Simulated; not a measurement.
# Ba_Ca in CaO (Fm-3m), charge +1, part 2 of 2

Wanted: the geometry of Ba_Ca at charge +1 in CaO (Fm-3m), and the states that it brings. We take a cell of 54 host atoms with 1 Ca taken out and 1 Ba put in.

Plane-wave PAW DFT, r2SCAN; relaxation and single points of a defect supercell at fixed charge in a uniform background.

So far: Starting point; Relaxing the atoms, r2SCAN.

## Step 3: Levels and charges at this geometry

Level of this step: plane-wave PAW DFT, r2SCAN; single point of a charged defect supercell on the structure relaxed with r2SCAN; PAW set soft_1.

Defect states can disperse in a cell of this size, so the energy is taken again at a 2×2×2 shifted mesh, on the relaxed structure. This run also reports how far each state near the gap is spread, and the spin density at the nuclei.

The sampling is now a 2×2×2 shifted mesh.

qp1_M1.point/input.yaml reads:

```yaml
crystal:
  checkpoint: "../qp1_M1.relax.run"
  host: checkpoint
total_charge: 1
basis:
  ecutwfc: 500
  xc_grid: 2
hamiltonian:
  xc: r2scan
  pseudopotentials: { kind: paw, paw: { folder: soft_1 } }
kpoints:
  mp_grid: { grid: [2, 2, 2], shift: [0.5, 0.5, 0.5] }
magnetization:
  spin_polarized: true
  initial_magnetization: 1
  spin_locking: { lock_magnetization: hard }
scf:
  occupations: { method: fermi_dirac, width: 0.01 }
  max_iter: 60
output:
  forces: true
  eigenvalues: true
  charged_corrections:
    epsilon: 3.85
    static_epsilon: 16.67
    defect_position: [0.666667, 0.666667, 0.333333]
  eigenstates: { localisation: true }
  populations: true
  efg: {}
checkpoint:
  read: "../qp1_M1.relax.run"
  write: "../qp1_M1.point.run"
  compress: false
  write_wavefunctions: false
  write_every: 100000
```

The run is started by

```sh
> dft run input.yaml --threads 4 --pin off --max-ram 7536MiB --backend cpu --events-out ev --progress --plain --runs-dir out
```

Numbers of over 12 decimals in the logs are rounded to 6 here.

The log of the run:

```text
[...]
crystal.checkpoint: the structure is that of <dir>, a `relax` run, at its step 5: its result, under r2scan at a charge of 1 e; 54 atoms read, 0 with a starting moment; crystal.structure_sha256 for this input is
Ba: output.efg is read without spin–orbit coupling, which moves field gradients at and beside such atoms by some per cent and up to a factor of two; PAW files take it under magnetization.noncollinear and magnetization.spin_orbit
[...]
Crystal: 54 atoms, lattice volume = 744.345 Å³
Basis set: ecut = 500 eV, 18883 PW (Γ), exchange–correlation on 150×150×150 points (8 copies of the dense FFT grid, shifted against one another)
Bands: 270, of which v1, the nominal top of the filled ones, is band 216 counted from 1 (215 counted from 0)
Symmetry: 1 space group operations
[...]
k-points: 4 of 8 (time reversal used)
[...]
Stability of the state it starts from, as read at its close in the collinear treatment: not read, because the mixer in use, unlike msr1, does not test its closes by its own steps (another_mixer); its run was given moments
Starting moments: Σ|m| = 1 μB on 54 of 54 sites; this step starts from the density that it was given
[...]
SCF iter   1: F=—  HF=-68788.897037 eV  |F-HF|=—  |Δ(HF+E_count)|=         —  Δρ=3.71e-3 (↑3.70e-4 ↓3.71e-3)  dr2=1.32e-1  dr2_τ=2.04e-3  dr2_m=2.36e-2  M=1.000 μB ∫|m|=1.203 μB  β_m=1.20  ethr=2.78e-5  ⟨swp⟩=15.8  Hψ=20150  notcnv=0  defer=70
[...]
spin=Collinear: Kerker preconditioning applied to the charge; magnetization (m = ρ↑ − ρ↓) channel mixes plain (no charge-response kernel on spin).
SCF iter   2: F=—  HF=-68788.895403 eV  |F-HF|=—  |Δ(HF+E_count)|=   1.63e-3  Δρ=3.05e-3 (↑1.19e-3 ↓3.05e-3)  dr2=1.97e-1  dr2_τ=7.86e-4  dr2_m=7.05e-3  M=1.000 μB ∫|m|=1.201 μB  β_m=1.20  ethr=2.78e-5  ⟨swp⟩=2.0  Hψ=3415  notcnv=0  defer=363  κ⁻¹=1.0e0(r=1)
[...]
SCF iter  24: F=-68788.897341 eV  HF=-68788.897341 eV  |F-HF|=4.38e-9  |Δ(HF+E_count)|=   2.05e-9  Δρ=5.52e-7 (↑3.41e-7 ↓5.52e-7)  dr2=6.87e-9  dr2_τ=6.45e-11  dr2_m=3.45e-10  M=1.000 μB ∫|m|=1.182 μB  ethr=4.15e-12  ⟨swp⟩=3.0  Hψ=4217  notcnv=0
SCF 1 converged in 24 iterations: F = -68788.897341 eV  dr2 = 6.87e-9
[...]
this state was not tested for a lower state beside it, because the mixer in use, unlike msr1, does not test its closes by its own steps (another_mixer; see scf.mixing.algorithm and scf.lower_state_search)
SCF converged after 24 iterations
Magnetization: 1.0000 μB (216.0000 up, 215.0000 down)
Absolute magnetization: 1.1832 μB (∫|ρ↑−ρ↓|, with the PAW one-centre terms)
[...]
Per-site moments (μB) at R_I (Å): [(0.00116213, 0.943335), (0.017720, 0.975474), (-0.000459866, 0.988202), [... 51 left out ...]
Free energy (F): -68788.897341 eV
[...]
Internal energy: -68788.888526 eV  (E = F + TS)
E sigma→0 (E₀):  -68788.892933 eV
Entropy (-TS):   -0.008816 eV (-0.163 meV/atom)
Fermi energy:    7.587833 (↑ 9.774954, ↓ 7.587833) eV
[...]
--- Forces (eV/Å), atoms counted from 1 ---
  atom   1  Ca    -0.01687067    -0.01194337    -0.00735542
  atom   2  O      0.01151315     0.01808890     0.00284469
  [... 6 atoms left out ...]
  atom   9  Ca    -0.02964277     0.02413813    -0.00679742
  [... 5 atoms left out ...]
  atom  15  Ca     0.00030325     0.01442178     0.03061891
  [... 12 atoms left out ...]
  atom  28  O     -0.03983347    -0.03069002     0.03974272
  [... 3 atoms left out ...]
  atom  32  O      0.05666024     0.04464980    -0.03967775
  [... 1 atom left out ...]
  atom  34  O     -0.04028733    -0.05389291     0.04366203
  [... 4 atoms left out ...]
  atom  39  Ca    -0.00093890    -0.00964345     0.03361426
  [... 4 atoms left out ...]
  atom  44  O      0.03764237     0.06402226    -0.03683342
  [... 1 atom left out ...]
  atom  46  O     -0.06515097    -0.05340787     0.04280609
  [... 3 atoms left out ...]
  atom  50  O      0.04020759     0.03283629    -0.04332862
  atom  51  Ba     0.00967819    -0.00070728    -0.00620327
  [... 3 atoms left out ...]
  max |Σ_I F_I| component: 2.17e-2 eV/Å
--- PAW observables at the nuclei: V_zz in 10²¹ V/m², potentials from the cell's mean, atoms counted from 1 ---
  [... 16 lines on atoms farther from the defect left out ...]
  atom   9  Ca V_zz =    +1.158218   η = 0.1528   by run symmetry: allowed
            electrostatic potential = -2217.085327 V   contact ρ = 41613.936539 e/Å³   contact ρ_s (e/Å³): all electrons -0.024654, valence -0.025707
  [... 10 lines on atoms farther from the defect left out ...]
  atom  15  Ca V_zz =    +1.197846   η = 0.0533   by run symmetry: allowed
[...]
atom  28  O  V_zz =    +1.208309   η = 0.1620   by run symmetry: allowed
[...]
atom  32  O  V_zz =    +0.536342   η = 0.6327   by run symmetry: allowed
[...]
atom  34  O  V_zz =    +0.573198   η = 0.5546   by run symmetry: allowed
[...]
atom  39  Ca V_zz =    +1.195207   η = 0.0363   by run symmetry: allowed
[...]
atom  44  O  V_zz =    +0.556964   η = 0.5668   by run symmetry: allowed
[...]
atom  46  O  V_zz =    +0.527618   η = 0.6375   by run symmetry: allowed
[...]
atom  50  O  V_zz =    +1.182092   η = 0.1550   by run symmetry: allowed
[...]
atom  51  Ba V_zz =    -6.148702   η = 0.2977   by run symmetry: allowed
[...]
--- Charged-cell corrections in eV (Makov–Payne, q = +1.000 e, ε = 3.850 of the electrons, 16.670 with the ions) ---
[...]
E_corr1          = +0.595995  (monopole, q²α_M/2εL)
  F Makov-Payne    = n/a  (the rows are of the electrons' constant alone; dft place-levels tells what screens the charge)
[...]
--- Band table (eV; the first three rows and the last of 8) ---
[...]
[... further k-points left out ...]
--- Löwdin populations: 54 sites ---
  site symbol       q [e]    m [muB]
     0     Ca      8.3281    -0.0012
     1      O      7.3556     0.0187
  [... 6 atoms left out ...]
     8     Ca      8.3379    -0.0013
  [... 5 atoms left out ...]
    14     Ca      8.3376    -0.0014
  [... 12 atoms left out ...]
    27      O      7.3029     0.1321
  [... 3 atoms left out ...]
    31      O      7.3172     0.1062
  [... 1 atom left out ...]
    33      O      7.3162     0.1081
  [... 4 atoms left out ...]
    38     Ca      8.3377    -0.0014
  [... 4 atoms left out ...]
    43      O      7.3164     0.1079
  [... 1 atom left out ...]
    45      O      7.3171     0.1064
  [... 3 atoms left out ...]
    49      O      7.3033     0.1316
    50     Ba      8.1331     0.0292
  [... 3 atoms left out ...]
  spilling = 0.018153 (of n_electrons = 431.000000)
```

It took 6.3 min on 4 threads of Arm Neoverse V1, shared host; peak memory 5.4 GiB; 24 min of CPU time.

Reading the cycles: dr2 is the Hartree energy of the density residual (eV), the measure of convergence; HF is the Harris–Foulkes estimate of the energy, which meets the free energy F at convergence.

Under r2SCAN at a 2×2×2 shifted mesh the largest force component on this structure is 0.07 eV/Å.

From eigenstates.tsv, first k-point; energies on the run's zero. The participation number counts the atoms that a state is spread over, of 54; bands count from 0.

| spin | band | energy (eV) | occupation | participation | largest share on | share |
| --- | --- | --- | --- | --- | --- | --- |
| down | 208 | 7.284 | 1.00 | 21.0 | O26 | 0.08 |
| down | 209 | 7.289 | 1.00 | 22.2 | O20 | 0.07 |
| down | 210 | 7.418 | 1.00 | 26.1 | O30 | 0.06 |
| down | 211 | 7.529 | 1.00 | 22.5 | O32 | 0.09 |
| down | 212 | 7.529 | 1.00 | 24.6 | O34 | 0.06 |
| down | 213 | 7.538 | 0.99 | 10.7 | O28 | 0.14 |
| down | 214 | 7.612 | 0.08 | 15.0 | O32 | 0.12 |
| down | 215 | 7.625 | 0.02 | 14.5 | O28 | 0.15 |
| down | 216 | 12.227 | 0.00 | 41.8 | Ba51 | 0.07 |
| down | 217 | 12.292 | 0.00 | 40.5 | Ba51 | 0.07 |
| down | 218 | 12.297 | 0.00 | 40.8 | Ba51 | 0.07 |
| up | 210 | 7.257 | 1.00 | 19.8 | O20 | 0.08 |
| up | 211 | 7.272 | 1.00 | 13.3 | O34 | 0.16 |
| up | 212 | 7.281 | 1.00 | 11.2 | O46 | 0.17 |
| up | 213 | 7.401 | 1.00 | 26.1 | O30 | 0.06 |
| up | 214 | 7.527 | 1.00 | 25.8 | O30 | 0.05 |
| up | 215 | 7.528 | 1.00 | 25.3 | O26 | 0.06 |
| up | 216 | 12.226 | 0.00 | 41.6 | Ba51 | 0.07 |
| up | 217 | 12.290 | 0.00 | 40.2 | Ba51 | 0.07 |
| up | 218 | 12.295 | 0.00 | 40.5 | Ba51 | 0.07 |
| up | 219 | 12.770 | 0.00 | 42.9 | Ba51 | 0.04 |
| up | 220 | 12.773 | 0.00 | 42.8 | Ba51 | 0.04 |

Löwdin populations of the atoms near the centre, and their excess over far atoms of the same element, which can also hold differences between inequivalent host sites (the log counts sites from 0):

```csv
atom,distance from the centre (Å),electrons,excess
Ba51,0.00,8.133,-
O50,2.53,7.303,-0.050
O34,2.53,7.316,-0.037
O46,2.53,7.317,-0.036
O28,2.53,7.303,-0.050
O44,2.54,7.316,-0.037
O32,2.54,7.317,-0.036
Ca15,3.43,8.338,0.006
```

The largest moments in the atoms' spheres: O28 0.12, O50 0.12, O34 0.10, O44 0.10, O46 0.10, O32 0.10 μB.

Isotropic hyperfine couplings from the contact spin densities (Fermi contact term with core polarisation, no dipolar part), the largest:

```csv
atom,isotope,distance from the centre (Å),contact spin density (e/Å³),A (MHz)
Ba51,137Ba,0.00,-0.328,-24.3
O28,17O,2.53,0.117,-10.5
O50,17O,2.53,0.116,-10.4
O34,17O,2.53,0.0938,-8.4
O44,17O,2.54,0.0936,-8.4
O32,17O,2.54,0.0921,-8.3
O46,17O,2.53,0.0920,-8.3
O6,17O,7.19,0.0665,-6.0
O18,17O,5.36,0.0188,-1.7
O12,17O,5.36,0.0187,-1.7
```

From the caveats of place-levels on the r2SCAN run of this state at a 2×2×2 shifted mesh, each cut to its opening words:

- charge +1 (1 μB): it parts from the run at its places by a charge that spreads by about 2.4 Å along one vector (1.4 Å or more is wide), by its potential at epsilon 3.85, taken [...]
- charge +1 (1 μB): a band-filling correction moves a carrier to the host's band edge, which changes its energy by -0.146 eV
- charge +1 (1 μB): its alignment with the host at atomic sites is doubtful: the cell is too small to show whether the defect's potential has decayed: take a larger one
- charge +1 (1 μB): flagged: stability check not made

## Step 4: Results

* charge: +1
* total moment: 1.00 μB, locked in the input
* energy gained in the first finished relaxation of this state as set up: 1.15 eV, from the randomly displaced start
* largest displacement from the ideal sites: 0.14 Å
* neighbours of Ba51: O 2.53, O 2.53, O 2.54, O 2.54, O 2.54, O 2.54 Å
* move of Ba51 off its site: 0.00 Å
* states at the filling edge: filled in part
* largest moment in an atom's sphere: 0.12 μB on O28; 1 other comes within a tenth of that

In words: At charge +1 the cell relaxes by 1.15 eV from its start (a figure that depends in part on that start) in its first finished relaxation; after the last one (r2SCAN) atoms stand up to 0.14 Å from the ideal sites. place-levels (r2SCAN) holds charge +1 at 1 μB, and puts (+1/0) at 0.00 eV (with band filling) above the valence top, with a gap of 4.20 eV. The energy fell by 1.152 eV from the randomly displaced start; against the sites as typed, O46 ends farthest off, by 0.14 Å, once the mean shift is taken out. Against a neutral run at the same places, place-levels reads the difference in charge as wide (2.41 Å where it is widest against the cell, wide from 1.44 Å); the carrier so read can be that of either run. Under r2SCAN at a 2×2×2 shifted mesh, some levels at the filling edge are filled in part, under a smearing of 0.01 eV. Under r2SCAN at a 2×2×2 shifted mesh, the place-levels run that reads this state adds a band-filling term of -0.15 eV, which it does where it finds carriers beyond a band edge of the host. Under r2SCAN the spin or a carrier reads as spread out; as far as it is, those hyperfine couplings shrink as the cell grows and aren't those of a centre alone. What this leaves open: r2SCAN makes the gap too small and tends to spread out bound carriers; spin–orbit coupling, which can matter with heavy atoms, is left out.

[Logs are printed without paths, hosts, clocks, repeated set-up lines and the standing remarks that a program may print on its own settings, such as how far it seeks lower states.]

[Hosts, paths, dates, database ids (printed as entryN), source tags and the programs' standing remarks are cut or masked in the printed files.]

[A defect's name tells the site on which it was built; relaxed atoms can leave that site.]

[For some hosts the program warned that the k-mesh of the response run may be too coarse for force constants and the static dielectric constant; such warnings are not shown here.]
